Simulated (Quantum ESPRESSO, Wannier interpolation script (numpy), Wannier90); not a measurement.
# Rh: Hall response under strain, part 2 of 2

Aim: follow the Hall conductivities of Rh as the cell is strained.

Quantum ESPRESSO and Wannier90; PBE, plane waves, spinors with spin–orbit coupling; Wannier interpolation.

So far. Step 6 (Berry-phase sums): On the meshes from coarse to fine the spin Hall component z:xy at 300 K reads 975, 981 and 980 (hbar/e) S/cm. The last step changes it by under 1 %, so at the Fermi energy the sum has settled for this model. Step 7 (The state with spin–orbit coupling, Quantum ESPRESSO): The run, held to time reversal, converged; its Fermi energy lies at 24.76 eV on this program's zero.

The database entry behind the starting cell differs from later determinations by our own check (an axis about 0.2 % short against later determinations), so it need not match the best structure at ambient conditions.

## (9) Berry-phase sums

Level of this step: Wannier interpolation of PBE plane-wave DFT on spinors with spin-orbit coupling, PseudoDojo norm-conserving fully relativistic potentials; rigid bands, intrinsic parts (Wannier interpolation script (numpy)).

The same sums are made on Wannier90's model.

berry.in

```
seed = w
model = wannier90
reduce_mesh = true
fermi_energy = 24.75690
temperature = 300
threads = 8
electrons = 9
meshes = 48 48 48  96 96 96  144 144 144
outer_window = 16.05 68.75
frozen_window = 16.05 27.76
broadening = 0.2
```

Started as:

```
$ python berry.py berry.in
```

Log:

```text
Wannier interpolation of Berry-phase quantities

 bands 38, functions 18, k-points 216 (6 6 6), neighbours 8
 states in the outer window: 30 to 36; frozen: 10 to 12
 subspace: Omega_I = 13.9290 A^2 [...]; least singular value of the projections 1.13e-01; [...]; share on the trial orbitals 0.9918
 total spread 24.6353 A^2
   n      centre (A)                     spread (A^2)
   1    0.0000    0.0000    0.0000     2.0805
   2    0.0000    0.0000    0.0000     2.0805
   3    0.0000    0.0000    0.0000     2.2011
   4    0.0000    0.0000    0.0000     2.2011
   5    0.0000    0.0000    0.0000     2.2012
   6    0.0000    0.0000    0.0000     2.2012
[...]
sums are averaged over 96 operations of the point group (48 with time reversal)
 Fermi level of the model for 9 electrons at 300 K: 24.7174 eV (-40 meV from the typed one)
 model ready after 3 s

 anomalous Hall conductivity at the Fermi level (S/cm)
   mesh            T = 0: yz          zx          xy    |  T: yz          zx          xy       seconds   points summed
   48   48   48          0.0         0.0         0.0  |         0.0         0.0         0.0       9.2    110592
   96   96   96          0.0         0.0         0.0  |         0.0         0.0         0.0       3.0     31320
  144  144  144          0.0         0.0         0.0  |         0.0         0.0         0.0       7.4     89208
 mesh 48 48 48: spin Hall z:xy x:yz y:zx     893.5     893.5     893.5; orbital    5666.6    5666.6    5666.6; Nernst   0.000   0.000   0.000
 mesh 96 96 96: spin Hall z:xy x:yz y:zx     895.7     895.7     895.7; orbital    5662.6    5662.6    5662.6; Nernst   0.000   0.000   0.000
 mesh 144 144 144: spin Hall z:xy x:yz y:zx     895.0     895.0     895.0; orbital    5667.4    5667.4    5667.4; Nernst   0.000   0.000   0.000
 largest part removed by the averaging on the shifted mesh 48 48 48 (noise of model and mesh): ahc 0, shc 13, ohc 21

 at the Fermi level, T = 300 K: states below 9.000, density of states 1.136 /eV a cell
[...]
plasma energies xx yy zz (eV):   10.535   10.535   10.535
[...]
spin Hall conductivity ((hbar/e) S/cm); rows current, columns field
   x         0.0        0.0        0.0
             0.0        0.0      895.0
             0.0     -895.0        0.0
   y         0.0        0.0     -895.0
             0.0        0.0        0.0
           895.0        0.0        0.0
   z         0.0      895.0        0.0
          -895.0        0.0        0.0
             0.0        0.0        0.0
 orbital (atom-centred) Hall conductivity ((hbar/e) S/cm); rows current, columns field
   x         0.0        0.0        0.0
             0.0        0.0     5667.4
             0.0    -5667.4        0.0
   y         0.0        0.0    -5667.4
             0.0        0.0        0.0
          5667.4        0.0        0.0
   z         0.0     5667.4        0.0
         -5667.4        0.0        0.0
             0.0        0.0        0.0
[...]
done after 23 s
```

Elapsed: 23 s, on 8 threads of Intel Xeon at 2.60GHz (Ice Lake), shared host; peak memory 0.26 GiB.

Counting electrons on the dense mesh moves the Fermi energy by -40 meV from the typed one; the mesh and smearing of the self-consistent run and the miss of the model all enter. All sums of the script use the moved value.

The model follows the run's bands within 1.5 eV of the Fermi energy to 33 meV r.m.s. and 338 meV at worst, inside the 50 and 400 meV that were set as limits.

On the meshes from coarse to fine the spin Hall component z:xy at 300 K reads 894, 896 and 895 (hbar/e) S/cm. The last step changes it by under 1 %, so at the Fermi energy the sum has settled for this model.

## (10) The other members

The remaining members follow the same steps, on meshes that follow the cell. Their meshes and the values on the three meshes of the zone sum are listed; a run whose values don't stand shows the reason.

| run | SCF mesh | Wannier mesh | finest sum | spin Hall value on the three meshes |
| --- | --- | --- | --- | --- |
| volume strain -0.030 | 10×10×10 | 6×6×6 | 144×144×144 | 935, 935, 935 |
| volume strain +0.030 | 9×9×9 | 6×6×6 | 144×144×144 | 1012, 1016, 1016 |
| volume strain +0.060 | 9×9×9 | 6×6×6 | 138×138×138 | 1048, 1051, 1052 |

## (11) The runs together

| run | spin Hall conductivity ((hbar/e) S/cm) | miss along the path near the Fermi energy, r.m.s. (eV) |
| --- | --- | --- |
| unstrained | 980 | 0.0216 |
| volume strain -0.060 | 895 | 0.0327 |
| volume strain -0.030 | 935 | 0.0317 |
| volume strain +0.030 | 1016 | 0.0201 |
| volume strain +0.060 | 1052 | 0.0288 |

The runs together, line z:xy. Spin Hall conductivity, z:xy against shift of the Fermi energy, zero at the neutral filling; values in (hbar/e) S/cm:

| shift of the Fermi energy (eV) | unstrained | volume strain -0.060 | volume strain -0.030 | volume strain +0.030 | volume strain +0.060 |
| --- | --- | --- | --- | --- | --- |
| -1.4 | -146 | -130 | -131 | -170 | -202 |
| -1.2 | -170 | -302 | -233 | -137 | -132 |
| -1.0 | -211 | -81.7 | -136 | -279 | -276 |
| -0.8 | 21 | 60.3 | 41.1 | -2.7 | -31.4 |
| -0.6 | 175 | 189 | 181 | 165 | 154 |
| -0.4 | 328 | 310 | 318 | 331 | 336 |
| -0.2 | 552 | 517 | 533 | 565 | 577 |
| 0.0 | 980 | 895 | 935 | 1016 | 1052 |
| 0.2 | 1449 | 1387 | 1420 | 1474 | 1497 |
| 0.4 | 1373 | 1343 | 1350 | 1414 | 1445 |
| 0.6 | 1235 | 1320 | 1304 | 1142 | 1033 |
| 0.8 | 814 | 984 | 894 | 740 | 664 |
| 1.0 | 474 | 641 | 551 | 406 | 360 |
| 1.2 | 300 | 358 | 318 | 285 | 272 |
| 1.4 | 242 | 271 | 254 | 231 | 222 |

The three components z:xy, x:yz and y:zx, in (ħ/e) S/cm:

| run | z:xy | x:yz | y:zx |
| --- | --- | --- | --- |
| unstrained | 980 | 980 | 980 |
| volume strain -0.060 | 895 | 895 | 895 |
| volume strain -0.030 | 935 | 935 | 935 |
| volume strain +0.030 | 1016 | 1016 | 1016 |
| volume strain +0.060 | 1052 | 1052 | 1052 |

## (12) A law for the trend

If no state crosses the Fermi energy abruptly, the value should move smoothly with the strain ε, and a parabola σ = c0 + c1 ε + c2 ε² should hold the slope and its change. Runs flagged as in doubt, or whose last mesh step exceeds 10 %, are not used. The run “volume strain +0.030” is left out of the fit.

| ε | computed ((hbar/e) S/cm) | fit | residual |
| --- | --- | --- | --- |
| -0.060 | 895 | 894 | 1 |
| -0.030 | 935 | 937 | -2 |
| 0.000 | 980 | 978 | 2 |
| 0.060 | 1052 | 1052 | 0 |

Least squares gives c0 = 978.2, c1 = 1318 and c2 = -1389 (hbar/e) S/cm, with an r.m.s. residual of 1.6. At ε = 0.030 the fit gives (978.2) + (1318) × (0.030) + (-1389) × (0.030)² = 1016, and the run left out has 1016.

## (13) What came out

| Quantity | Value |
| --- | --- |
| spin Hall conductivity z:xy, unstrained | 980 (hbar/e) S/cm |
| spin Hall conductivity z:xy, volume strain -0.060 | 895 (hbar/e) S/cm |
| spin Hall conductivity z:xy, volume strain -0.030 | 935 (hbar/e) S/cm |
| spin Hall conductivity z:xy, volume strain +0.030 | 1016 (hbar/e) S/cm |
| spin Hall conductivity z:xy, volume strain +0.060 | 1052 (hbar/e) S/cm |

What this shows: The three components, equal by symmetry, span 895 to 1052 (ħ/e) S/cm over the 5 runs whose values stand. The fit misses the run left out by 0 (hbar/e) S/cm, against a spread of 157 over the series. All runs share the errors of the recipe, which such a test can't show. Only the intrinsic part is computed; wherever there are carriers, scattering adds side-jump and skew parts of either sign.

[Logs and program files are shortened in this print: banners, set-up blocks, solver, clock and traceback lines can be left out without a mark of their own.]

[Logs are printed without paths, hosts, clocks, repeated set-up lines and the standing remarks that a program may print on its own settings, such as how far it seeks lower states.]

[Hosts, paths, dates, database ids (printed as entryN), source tags and the programs' standing remarks are cut or masked in the printed files.]

[Where a cell is said to come from a database of computed structures, the database is the Materials Project.]

[Lattice constants of own cells that a recipe calls measured were typed without a cited source.]

[This study's Quantum ESPRESSO runs used version 7.5.]
